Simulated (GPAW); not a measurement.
## Core-hole calculation of the F K edge in KAgF3 (Cmmm)

Wanted: the F K-edge spectrum of KAgF3 (Cmmm), site by site, with its photon-energy scale.

Calculated with GPAW 26.7.0; X-ray absorption from dipole matrix elements to empty bands, plane-wave PAW LDA.

This is a report of a sequence of runs, with most program output left out.

## (1) The starting structure

It takes space group Cmmm (No. 65, orthorhombic). Conventional cell: a = 6.186 Å, b = 6.270 Å, c = 4.150 Å, α = 90.00°, β = 90.00°, γ = 90.00°. Nearest to Ag lie 6 F at 2.08 to 2.20 Å. Nearest to K lie 12 F at 3.03 to 3.13 Å. Nearest to F lie 2 Ag at 2.08 Å and 4 K at 3.09 to 3.13 Å. F has 2 Ag at 2.20 Å and 4 K at 3.03 Å nearest. Farther neighbours and most contacts between anions are not listed.

As a file:

```xyz
5
Lattice="3.0930 -3.1350 0.0000 3.0930 3.1350 0.0000 0.0000 0.0000 4.1500" Properties=species:S:1:pos:R:3 pbc="T T T"
Ag    3.0930    0.0000    0.0000
K     0.0000    0.0000    2.0750
F     3.0930    0.0000    2.0750
F     1.5465    1.5675    0.0000
F     1.5465   -1.5675    0.0000
```

## (2) Ground state of the crystal

A plain self-consistent run shows whether there is a gap, which decides the set-up of the core-hole run.

Input file scf.py:

```python
import numpy as np
from ase import Atoms
from ase.parallel import parprint, paropen
from gpaw import GPAW, PW, FermiDirac, Mixer, MixerDif, setup_paths
from gpaw.test import gen
setup_paths.insert(0, '.')
gen('F', name='nch1s', xcname='LDA', corehole=(1, 0, 0), write_xml=True)
from gpaw.mpi import world
world.barrier()

atoms = Atoms('AgKF3',
    cell=[[3.093, -3.135, 0],
     [3.093, 3.135, 0],
     [0, 0, 4.15]],
    scaled_positions=[[0.5, 0.5, 0],
     [0, 0, 0.5],
     [0.5, 0.5, 0.5],
     [0, 0.5, 0],
     [0.5, 0, 0]],
    pbc=True)
atoms.calc = calc = GPAW(legacy_gpaw=True, mode=PW(500), xc='LDA', setups={2: 'nch1s'},
    kpts={'size': (6, 6, 6), 'gamma': True}, occupations=FermiDirac(0.05),
    charge=0, mixer=Mixer(0.1, 5, 50), maxiter=150,
    convergence={'density': 0.0001}, txt='scf.txt')
energy = atoms.get_potential_energy() + calc.get_reference_energy()
ef = calc.get_fermi_level()
out = dict(energy=energy, fermi=ef, forces=atoms.get_forces().tolist())
parprint(f'all-electron energy {energy:.4f} eV, Fermi level {ef:.4f} eV')
ev = np.array([[calc.get_eigenvalues(k, s) for k in range(len(calc.get_ibz_k_points()))] for s in range(calc.get_number_of_spins())])
out['homo'], out['lumo'], out['counts'] = ev[ev < ef].max(), ev[ev > ef].min(), sorted(set((ev < ef).sum((0, 2)).tolist()))
out['filled'] = (ev[:, 0] < ef).sum(1).tolist()
import json
with paropen('out.json', 'w') as f:
    json.dump(out, f)
```

Started as:

```bash
> OMP_NUM_THREADS=1 mpirun -n 4 gpaw python scf.py
```

Elapsed: 34 s, on 4 MPI ranks of Arm Neoverse N1, shared host; peak memory 0.21 GiB.

The mesh shows no gap, so the system is treated as a metal and the core electron is put at the Fermi level (neutral cell).

## (3) Spectrum without a core hole, F atom 3

This cheap baseline ignores the attraction of the hole: it shows the absorber's empty states as they are in the ground state. The data set with a hole of occupation 0 only carries the core orbital.

The absorber has 2 Ag at 2.08 Å (linear, site symmetry mmm).

Input file xas.py:

```python
import numpy as np
from ase import Atoms
from ase.parallel import parprint, paropen
from gpaw import GPAW, PW, FermiDirac, Mixer, MixerDif, setup_paths
from gpaw.test import gen
setup_paths.insert(0, '.')
gen('F', name='nch1s', xcname='LDA', corehole=(1, 0, 0), write_xml=True)
from gpaw.mpi import world
world.barrier()

atoms = Atoms('AgKF3',
    cell=[[3.093, -3.135, 0],
     [3.093, 3.135, 0],
     [0, 0, 4.15]],
    scaled_positions=[[0.5, 0.5, 0],
     [0, 0, 0.5],
     [0.5, 0.5, 0.5],
     [0, 0.5, 0],
     [0.5, 0, 0]],
    pbc=True)
atoms.calc = calc = GPAW(legacy_gpaw=True, mode=PW(500), xc='LDA', setups={2: 'nch1s'},
    kpts={'size': (8, 8, 8), 'gamma': True}, occupations=FermiDirac(0.1),
    charge=0, mixer=Mixer(0.1, 5, 50), maxiter=150,
    convergence={'density': 0.0001}, txt='scf.txt')
energy = atoms.get_potential_energy() + calc.get_reference_energy()
ef = calc.get_fermi_level()
out = dict(energy=energy, fermi=ef, forces=atoms.get_forces().tolist())
parprint(f'all-electron energy {energy:.4f} eV, Fermi level {ef:.4f} eV')
ev = np.array([[calc.get_eigenvalues(k, s) for k in range(len(calc.get_ibz_k_points()))] for s in range(calc.get_number_of_spins())])
out['homo'], out['lumo'], out['counts'] = ev[ev < ef].max(), ev[ev > ef].min(), sorted(set((ev < ef).sum((0, 2)).tolist()))
out['filled'] = (ev[:, 0] < ef).sum(1).tolist()

from ase.units import Ha
from gpaw.xas import dipole_matrix_elements
nb = int(calc.get_number_of_electrons() / 2) + 51
top, nb = nb, nb + 8 + nb // 12
nscf = calc.fixed_density(kpts={'size': (5, 5, 5), 'gamma': True}, nbands=nb,
    convergence={'bands': top, 'eigenstates': 1e-5}, maxiter=60, txt='nscf.txt')
cell = atoms.cell.array
ops = [cell.T @ U.T @ np.linalg.inv(cell.T) for U in nscf.wfs.kd.symmetry.op_scc]
E = np.arange(-25, 34, 0.1)
fwhm = np.interp(E, [4, 25], [0.9, 3.5])
Y, X, zero, highest = 0, 0, 1e9, 1e9
for spin in range(nscf.get_number_of_spins()):
    wfs = nscf.wfs
    A = dipole_matrix_elements(wfs.setups[2])
    eps = np.zeros((wfs.kd.nibzkpts, nb))
    d = np.zeros((3, A.shape[1], wfs.kd.nibzkpts, nb), complex)
    for kpt in wfs.kpt_u:
        if kpt.s == spin and 2 in kpt.P_ani:
            eps[kpt.k] = kpt.eps_n * Ha
            d[:, :, kpt.k] = (kpt.weight * wfs.nspins / 2) ** 0.5 * np.inner(A, kpt.P_ani[2])
    world.sum(eps)
    world.sum(d)
    T = np.einsum('amkn,bmkn->abkn', d, d.conj()).real
    T = sum(np.einsum('ai,ijkn,bj->abkn', R, T, R) for R in ops) / len(ops)
    empty = eps > ef
    zero, highest = min(zero, eps[empty].min()), min(highest, eps[:, top - 1].min())
    lines = [(eps, T, empty)] if spin == 0 else lines + [(eps, T, empty)]
for eps, T, empty in lines:
    f = np.einsum('aakn->akn', T).reshape(3, -1)
    x = eps.ravel() - zero
    w = np.interp(x, E, fwhm) / 2.35482
    g = np.exp(-0.5 * ((E[:, None] - x) / w) ** 2) / (w * (2 * np.pi) ** 0.5)
    Y = Y + (f * empty.ravel()) @ g.T
    X = X + (f * ~empty.ravel()) @ g.T
out.update(E=E.round(2).tolist(), xas=Y.tolist(), xes=X.tolist(), zero=zero, valid=highest - zero, nk=len(eps), nb=nb)
for i in range(0, len(E), 10):
    parprint(f'{E[i]:7.2f}', *(f'{v:10.3e}' for v in Y[:, i]))
import json
with paropen('out.json', 'w') as f:
    json.dump(out, f)
```

Started as:

```bash
> OMP_NUM_THREADS=1 mpirun -n 4 gpaw python xas.py
```

The job ended after 87 s (4 MPI ranks; peak memory 0.3 GiB).

The F K spectrum, F atom 3, no core hole (energy from the lowest empty level; intensity scaled to a mean of 1 over the first 20 eV; polarised curves are means over the symmetry-equivalent atoms):

```tsv
E (eV)	isotropic	ε ∥ x	ε ∥ y	ε ∥ z
-2.0	0.00	0.00	0.00	0.00
-1.4	0.00	0.00	0.00	0.00
-0.8	0.02	0.00	0.00	0.07
-0.2	0.71	0.01	0.01	2.11
0.4	1.91	0.01	0.01	5.72
1.0	0.45	0.00	0.00	1.36
1.6	0.01	0.00	0.00	0.03
2.2	0.00	0.00	0.00	0.01
2.8	0.06	0.03	0.03	0.10
3.4	0.17	0.09	0.09	0.33
4.0	0.23	0.13	0.13	0.42
4.6	0.55	0.26	0.26	1.15
5.2	0.90	0.31	0.30	2.09
5.8	1.05	0.49	0.49	2.17
6.4	1.31	1.05	1.05	1.84
7.0	1.55	1.59	1.69	1.37
7.6	1.78	2.00	2.15	1.20
8.2	2.13	2.34	2.32	1.72
8.8	2.20	2.15	1.97	2.46
9.4	1.80	1.51	1.35	2.53
10.0	1.41	1.16	1.07	1.99
10.6	1.27	1.20	1.16	1.44
11.2	1.24	1.21	1.20	1.32
11.8	1.25	1.05	1.05	1.65
12.4	1.21	0.81	0.79	2.04
13.0	1.05	0.55	0.52	2.08
13.6	0.82	0.35	0.34	1.77
14.2	0.63	0.26	0.27	1.36
14.8	0.52	0.26	0.29	1.00
15.4	0.51	0.37	0.42	0.73
16.0	0.61	0.60	0.68	0.54
16.6	0.79	0.92	1.03	0.43
17.2	1.02	1.26	1.38	0.40
17.8	1.19	1.52	1.61	0.43
18.4	1.25	1.61	1.64	0.49
19.0	1.18	1.52	1.49	0.52
19.6	1.02	1.31	1.23	0.51
20.2	0.83	1.05	0.97	0.46
20.8	0.66	0.82	0.76	0.39
21.4	0.55	0.66	0.63	0.35
22.0	0.51	0.59	0.58	0.35
22.6	0.52	0.59	0.58	0.40
23.2	0.59	0.65	0.64	0.47
23.8	0.68	0.75	0.73	0.55
24.4	0.77	0.86	0.83	0.63
25.0	0.87	0.98	0.93	0.70
25.6	0.95	1.07	1.02	0.75
26.2	1.00	1.14	1.08	0.79
26.8	1.03	1.16	1.13	0.81
27.4	1.04	1.17	1.15	0.81
28.0	1.05	1.18	1.18	0.80
28.6	1.06	1.18	1.21	0.79
29.2	1.08	1.19	1.23	0.82
29.8	1.11	1.18	1.23	0.91
30.4	1.14	1.14	1.20	1.08
31.0	1.18	1.09	1.15	1.32
31.6	1.23	1.02	1.07	1.59
```

Main maxima below 24 eV (height): 0.3 eV (1.92), 8.6 eV (2.23) and 18.4 eV (1.25). A K edge sees empty p states on the absorber.

The same matrix elements for filled bands give the F K emission of F atom 3 (ground-state approximation; energy from the lowest empty level, largest value 1):

```tsv
E (eV)	emission
-24.00	0.00
-23.25	0.00
-22.50	0.00
-21.75	0.00
-21.00	0.00
-20.25	0.00
-19.50	0.00
-18.75	0.00
-18.00	0.00
-17.25	0.00
-16.50	0.00
-15.75	0.00
-15.00	0.00
-14.25	0.00
-13.50	0.00
-12.75	0.00
-12.00	0.00
-11.25	0.00
-10.50	0.00
-9.75	0.00
-9.00	0.00
-8.25	0.01
-7.50	0.24
-6.75	0.32
-6.00	0.50
-5.25	0.97
-4.50	0.71
-3.75	0.83
-3.00	0.60
-2.25	0.49
-1.50	0.27
-0.75	0.12
0.00	0.04
0.75	0.00
1.50	0.00
2.25	0.00
3.00	0.00
```

Emission maxima: -5.2 eV (1.00), -3.6 eV (0.86) and -2.2 eV (0.50).

## (4) Spectrum without a core hole, F atom 4

Without a hole the spectrum is the empty density of states of the right symmetry on the absorber, weighted by matrix elements. It needs only the small cell and serves as the baseline. The data set with a hole of occupation 0 only carries the core orbital.

The absorber has 2 Ag at 2.20 Å (linear, site symmetry 2/m).

xas.py, as its differences from that of step 3:

```diff
@@ -20,3 +20,3 @@
     pbc=True)
-atoms.calc = calc = GPAW(legacy_gpaw=True, mode=PW(500), xc='LDA', setups={2: 'nch1s'},
+atoms.calc = calc = GPAW(legacy_gpaw=True, mode=PW(500), xc='LDA', setups={3: 'nch1s'},
     kpts={'size': (8, 8, 8), 'gamma': True}, occupations=FermiDirac(0.1),
@@ -45,3 +45,3 @@
     wfs = nscf.wfs
-    A = dipole_matrix_elements(wfs.setups[2])
+    A = dipole_matrix_elements(wfs.setups[3])
     eps = np.zeros((wfs.kd.nibzkpts, nb))
@@ -49,5 +49,5 @@
     for kpt in wfs.kpt_u:
-        if kpt.s == spin and 2 in kpt.P_ani:
+        if kpt.s == spin and 3 in kpt.P_ani:
             eps[kpt.k] = kpt.eps_n * Ha
-            d[:, :, kpt.k] = (kpt.weight * wfs.nspins / 2) ** 0.5 * np.inner(A, kpt.P_ani[2])
+            d[:, :, kpt.k] = (kpt.weight * wfs.nspins / 2) ** 0.5 * np.inner(A, kpt.P_ani[3])
     world.sum(eps)
```

Elapsed: 2.2 min, on 4 MPI ranks; peak memory 0.34 GiB; 8.8 min of CPU time.

The F K spectrum, F atom 4, no core hole (energy from the lowest empty level; intensity scaled to a mean of 1 over the first 20 eV; polarised curves are means over the symmetry-equivalent atoms):

```tsv
E (eV)	isotropic	ε ∥ x	ε ∥ y	ε ∥ z
-2.0	0.00	0.00	0.00	0.00
-1.5	0.00	0.00	0.00	0.00
-1.0	0.04	0.06	0.06	0.00
-0.5	0.58	0.86	0.88	0.00
0.0	1.80	2.66	2.74	0.01
0.5	1.34	1.98	2.03	0.01
1.0	0.24	0.36	0.37	0.00
1.5	0.01	0.01	0.01	0.00
2.0	0.00	0.00	0.00	0.00
2.5	0.02	0.03	0.03	0.01
3.0	0.09	0.10	0.11	0.06
3.5	0.18	0.20	0.21	0.12
4.0	0.26	0.33	0.33	0.13
4.5	0.55	0.71	0.73	0.22
5.0	0.80	1.00	1.02	0.40
5.5	0.85	1.06	1.09	0.40
6.0	1.06	1.27	1.34	0.58
6.5	1.34	1.40	1.50	1.12
7.0	1.56	1.46	1.57	1.64
7.5	1.75	1.58	1.73	1.95
8.0	2.12	1.97	2.15	2.24
8.5	2.49	2.42	2.57	2.50
9.0	2.44	2.46	2.48	2.39
9.5	1.94	2.03	1.95	1.83
10.0	1.44	1.59	1.49	1.26
10.5	1.29	1.47	1.39	1.01
11.0	1.35	1.58	1.49	0.98
11.5	1.41	1.65	1.56	1.04
12.0	1.40	1.58	1.49	1.11
12.5	1.27	1.40	1.33	1.08
13.0	1.07	1.18	1.13	0.90
13.5	0.86	0.97	0.94	0.67
14.0	0.67	0.78	0.77	0.47
14.5	0.53	0.62	0.62	0.34
15.0	0.43	0.50	0.50	0.29
15.5	0.39	0.44	0.44	0.31
16.0	0.44	0.45	0.45	0.41
16.5	0.56	0.54	0.54	0.58
17.0	0.73	0.69	0.68	0.83
17.5	0.93	0.84	0.82	1.12
18.0	1.10	0.95	0.93	1.42
18.5	1.22	1.01	0.97	1.67
19.0	1.25	0.99	0.95	1.80
19.5	1.19	0.91	0.87	1.78
20.0	1.06	0.80	0.77	1.62
20.5	0.91	0.68	0.67	1.37
21.0	0.77	0.59	0.60	1.11
21.5	0.66	0.54	0.56	0.89
22.0	0.61	0.53	0.57	0.74
22.5	0.61	0.56	0.61	0.65
23.0	0.63	0.62	0.67	0.62
23.5	0.68	0.69	0.74	0.62
24.0	0.74	0.76	0.81	0.65
24.5	0.80	0.83	0.88	0.68
25.0	0.85	0.90	0.94	0.72
25.5	0.90	0.95	0.99	0.77
26.0	0.95	1.00	1.03	0.82
26.5	0.99	1.03	1.06	0.87
27.0	1.03	1.06	1.09	0.92
27.5	1.06	1.09	1.12	0.98
28.0	1.10	1.12	1.15	1.02
28.5	1.14	1.15	1.19	1.07
29.0	1.18	1.19	1.24	1.12
29.5	1.23	1.24	1.29	1.17
30.0	1.29	1.30	1.36	1.22
30.5	1.36	1.38	1.42	1.27
31.0	1.42	1.46	1.49	1.31
31.5	1.46	1.53	1.54	1.32
32.0	1.49	1.59	1.57	1.30
```

Main maxima below 24 eV (height): 0.1 eV (1.90), 8.7 eV (2.54), 11.7 eV (1.42) and 18.9 eV (1.25). 

The same matrix elements for filled bands give the F K emission of F atom 4 (ground-state approximation; energy from the lowest empty level, largest value 1):

```tsv
E (eV)	emission
-24.00	0.00
-23.25	0.00
-22.50	0.00
-21.75	0.00
-21.00	0.00
-20.25	0.00
-19.50	0.00
-18.75	0.00
-18.00	0.00
-17.25	0.00
-16.50	0.00
-15.75	0.00
-15.00	0.00
-14.25	0.00
-13.50	0.00
-12.75	0.00
-12.00	0.00
-11.25	0.00
-10.50	0.00
-9.75	0.00
-9.00	0.00
-8.25	0.00
-7.50	0.00
-6.75	0.07
-6.00	0.29
-5.25	0.43
-4.50	0.42
-3.75	0.76
-3.00	0.77
-2.25	0.38
-1.50	0.16
-0.75	0.09
0.00	0.02
0.75	0.00
1.50	0.00
2.25	0.00
3.00	0.00
```

Emission maxima: -3.4 eV (1.00).

## (5) Reference energy of the supercell

The photon energy needs a difference of total energies, so the cell and mesh of the coming hole run are first run without a hole.

scf.py, as its differences from that of step 2:

```diff
@@ -10,14 +10,29 @@
 
-atoms = Atoms('AgKF3',
-    cell=[[3.093, -3.135, 0],
-     [3.093, 3.135, 0],
-     [0, 0, 4.15]],
-    scaled_positions=[[0.5, 0.5, 0],
+atoms = Atoms('Ag4K4F12',
+    cell=[[-6.186, 0, -4.15],
+     [6.186, 0, -4.15],
+     [0, -6.27, 4.15]],
+    scaled_positions=[[0.75, 0.25, 0],
+     [0.25, 0.25, 0.5],
+     [0.25, 0.75, 0],
+     [0.75, 0.75, 0.5],
+     [0.75, 0.75, 0],
+     [0.25, 0.75, 0.5],
+     [0.25, 0.25, 0],
+     [0.75, 0.25, 0.5],
+     [0.5, 0, 0],
      [0, 0, 0.5],
+     [0, 0.5, 0],
      [0.5, 0.5, 0.5],
-     [0, 0.5, 0],
-     [0.5, 0, 0]],
+     [0.75, 0, 0.75],
+     [0.25, 0, 0.25],
+     [0.25, 0.5, 0.75],
+     [0.75, 0.5, 0.25],
+     [0, 0.25, 0.25],
+     [0.5, 0.25, 0.75],
+     [0.5, 0.75, 0.25],
+     [0, 0.75, 0.75]],
     pbc=True)
-atoms.calc = calc = GPAW(legacy_gpaw=True, mode=PW(500), xc='LDA', setups={2: 'nch1s'},
-    kpts={'size': (6, 6, 6), 'gamma': True}, occupations=FermiDirac(0.05),
+atoms.calc = calc = GPAW(legacy_gpaw=True, mode=PW(500), xc='LDA', setups={8: 'nch1s'},
+    kpts={'size': (3, 3, 3), 'gamma': True}, occupations=FermiDirac(0.1),
     charge=0, mixer=Mixer(0.1, 5, 50), maxiter=150,
```

Started as:

```bash
> OMP_NUM_THREADS=1 mpirun -n 4 gpaw python scf.py
```

Elapsed: 2.8 min, on 4 MPI ranks; peak memory 0.35 GiB; 11 min of CPU time.

Reference energy: -675692.338 eV with the cores included.

## (6) Spectrum with XCH, F atom 3

The holes are 7.4 Å apart. In GPAW the data set carries the hole's charge, so charge=0 means a charged cell and charge=-1 a neutral one. The excited electron is kept in the cell, where it fills the lowest empty states and screens the hole. After the field has converged, empty bands are computed with the density fixed and the dipole matrix elements are summed.

xas.py, as its differences from that of step 4:

```diff
@@ -6,3 +6,3 @@
 setup_paths.insert(0, '.')
-gen('F', name='nch1s', xcname='LDA', corehole=(1, 0, 0), write_xml=True)
+gen('F', name='fch1s', xcname='LDA', corehole=(1, 0, 1), write_xml=True)
 from gpaw.mpi import world
@@ -10,15 +10,30 @@
 
-atoms = Atoms('AgKF3',
-    cell=[[3.093, -3.135, 0],
-     [3.093, 3.135, 0],
-     [0, 0, 4.15]],
-    scaled_positions=[[0.5, 0.5, 0],
+atoms = Atoms('Ag4K4F12',
+    cell=[[-6.186, 0, -4.15],
+     [6.186, 0, -4.15],
+     [0, -6.27, 4.15]],
+    scaled_positions=[[0.75, 0.25, 0],
+     [0.25, 0.25, 0.5],
+     [0.25, 0.75, 0],
+     [0.75, 0.75, 0.5],
+     [0.75, 0.75, 0],
+     [0.25, 0.75, 0.5],
+     [0.25, 0.25, 0],
+     [0.75, 0.25, 0.5],
+     [0.5, 0, 0],
      [0, 0, 0.5],
+     [0, 0.5, 0],
      [0.5, 0.5, 0.5],
-     [0, 0.5, 0],
-     [0.5, 0, 0]],
+     [0.75, 0, 0.75],
+     [0.25, 0, 0.25],
+     [0.25, 0.5, 0.75],
+     [0.75, 0.5, 0.25],
+     [0, 0.25, 0.25],
+     [0.5, 0.25, 0.75],
+     [0.5, 0.75, 0.25],
+     [0, 0.75, 0.75]],
     pbc=True)
-atoms.calc = calc = GPAW(legacy_gpaw=True, mode=PW(500), xc='LDA', setups={3: 'nch1s'},
-    kpts={'size': (8, 8, 8), 'gamma': True}, occupations=FermiDirac(0.1),
-    charge=0, mixer=Mixer(0.1, 5, 50), maxiter=150,
+atoms.calc = calc = GPAW(legacy_gpaw=True, mode=PW(500), xc='LDA', setups={8: 'fch1s'},
+    kpts={'size': (3, 3, 3), 'gamma': True}, occupations=FermiDirac(0.1),
+    charge=-1, mixer=Mixer(0.1, 5, 50), maxiter=150,
     convergence={'density': 0.0001}, txt='scf.txt')
@@ -34,5 +49,5 @@
 from gpaw.xas import dipole_matrix_elements
-nb = int(calc.get_number_of_electrons() / 2) + 51
+nb = int(calc.get_number_of_electrons() / 2) + 194
 top, nb = nb, nb + 8 + nb // 12
-nscf = calc.fixed_density(kpts={'size': (5, 5, 5), 'gamma': True}, nbands=nb,
+nscf = calc.fixed_density(kpts={'size': (4, 4, 4), 'gamma': True}, nbands=nb,
     convergence={'bands': top, 'eigenstates': 1e-5}, maxiter=60, txt='nscf.txt')
@@ -40,3 +55,3 @@
 ops = [cell.T @ U.T @ np.linalg.inv(cell.T) for U in nscf.wfs.kd.symmetry.op_scc]
-E = np.arange(-25, 34, 0.1)
+E = np.arange(-6, 34, 0.1)
 fwhm = np.interp(E, [4, 25], [0.9, 3.5])
@@ -45,3 +60,3 @@
     wfs = nscf.wfs
-    A = dipole_matrix_elements(wfs.setups[3])
+    A = dipole_matrix_elements(wfs.setups[8])
     eps = np.zeros((wfs.kd.nibzkpts, nb))
@@ -49,5 +64,5 @@
     for kpt in wfs.kpt_u:
-        if kpt.s == spin and 3 in kpt.P_ani:
+        if kpt.s == spin and 8 in kpt.P_ani:
             eps[kpt.k] = kpt.eps_n * Ha
-            d[:, :, kpt.k] = (kpt.weight * wfs.nspins / 2) ** 0.5 * np.inner(A, kpt.P_ani[3])
+            d[:, :, kpt.k] = (kpt.weight * wfs.nspins / 2) ** 0.5 * np.inner(A, kpt.P_ani[8])
     world.sum(eps)
```

Started as:

```bash
> OMP_NUM_THREADS=1 mpirun -n 4 gpaw python xas.py
```

Run time: 19 min. Hardware: 4 MPI ranks; peak memory 0.84 GiB.

The F K spectrum, F atom 3, excited-electron core hole (neutral cell) (energy from the lowest empty level; intensity scaled to a mean of 1 over the first 20 eV; polarised curves are means over the symmetry-equivalent atoms):

```tsv
E (eV)	isotropic	ε ∥ x	ε ∥ y	ε ∥ z
-2.0	0.00	0.00	0.00	0.00
-1.5	0.00	0.00	0.00	0.00
-1.0	0.01	0.00	0.00	0.02
-0.5	0.14	0.00	0.00	0.41
0.0	0.54	0.00	0.00	1.62
0.5	0.49	0.00	0.00	1.47
1.0	0.12	0.00	0.00	0.35
1.5	0.01	0.00	0.00	0.02
2.0	0.01	0.01	0.01	0.02
2.5	0.03	0.02	0.02	0.06
3.0	0.09	0.05	0.05	0.17
3.5	0.20	0.10	0.10	0.40
4.0	0.58	0.25	0.25	1.24
4.5	1.13	0.44	0.44	2.49
5.0	1.56	0.73	0.74	3.21
5.5	1.85	1.39	1.41	2.73
6.0	2.10	2.25	2.30	1.74
6.5	2.22	2.67	2.74	1.24
7.0	2.05	2.44	2.45	1.25
7.5	1.96	2.11	1.96	1.81
8.0	1.89	1.74	1.54	2.38
8.5	1.58	1.24	1.11	2.39
9.0	1.24	0.84	0.79	2.07
9.5	1.05	0.73	0.71	1.72
10.0	0.96	0.79	0.78	1.31
10.5	0.92	0.87	0.89	1.01
11.0	0.94	0.89	0.91	1.01
11.5	0.95	0.81	0.83	1.21
12.0	0.91	0.66	0.66	1.40
12.5	0.80	0.49	0.49	1.42
13.0	0.67	0.37	0.37	1.26
13.5	0.55	0.31	0.33	1.02
14.0	0.49	0.32	0.36	0.79
14.5	0.51	0.43	0.50	0.61
15.0	0.65	0.67	0.78	0.49
15.5	0.89	1.05	1.20	0.42
16.0	1.18	1.51	1.66	0.38
16.5	1.42	1.89	2.02	0.36
17.0	1.53	2.08	2.14	0.37
17.5	1.48	2.03	2.00	0.41
18.0	1.33	1.80	1.71	0.48
18.5	1.14	1.51	1.39	0.54
19.0	0.97	1.23	1.11	0.58
19.5	0.83	1.01	0.92	0.57
20.0	0.73	0.85	0.79	0.54
20.5	0.66	0.76	0.72	0.51
21.0	0.64	0.73	0.70	0.49
21.5	0.67	0.75	0.73	0.52
22.0	0.74	0.82	0.80	0.60
22.5	0.85	0.93	0.91	0.71
23.0	0.97	1.05	1.03	0.84
23.5	1.10	1.19	1.15	0.96
24.0	1.21	1.31	1.26	1.06
24.5	1.29	1.40	1.35	1.13
25.0	1.35	1.45	1.41	1.18
25.5	1.37	1.47	1.44	1.21
26.0	1.37	1.45	1.45	1.22
26.5	1.36	1.43	1.45	1.21
27.0	1.36	1.41	1.46	1.21
27.5	1.37	1.40	1.48	1.23
28.0	1.40	1.41	1.50	1.30
28.5	1.46	1.42	1.52	1.43
29.0	1.52	1.42	1.52	1.63
29.5	1.59	1.40	1.49	1.88
30.0	1.64	1.35	1.42	2.14
30.5	1.66	1.28	1.32	2.37
31.0	1.65	1.20	1.22	2.53
31.5	1.61	1.12	1.13	2.57
32.0	1.54	1.07	1.07	2.48
```

Main maxima below 24 eV (height): 0.2 eV (0.62), 6.4 eV (2.22) and 17.1 eV (1.53). 

The total-energy difference is 686.88 eV. One term is added: -9.89 eV, since the hole is spin-paired here and a spin-polarised one costs that much less in the free atom (computed apart). The photon energy is then 676.99 eV. The functional leaves an error in such absolute values: in the free atom LDA prices this hole 4.7 eV below PBE (computed apart), and PBE is itself good to a few eV.

(Continued in part 2 of 2.)

[Logs are printed without paths, hosts, clocks, repeated set-up lines and the standing remarks that a program may print on its own settings, such as how far it seeks lower states.]

[Hosts, paths, dates, database ids (printed as entryN), source tags and the programs' standing remarks are cut or masked in the printed files.]

[Lists of maxima count a maximum above −3 eV only where it reaches 4 % of the highest in the window and stands out from its surroundings by 2 % of it (1.5 % where it reaches 55 %); shoulders and weaker maxima are passed over, and of the rest the first, up to two pre-edge ones and the few strongest are named.]
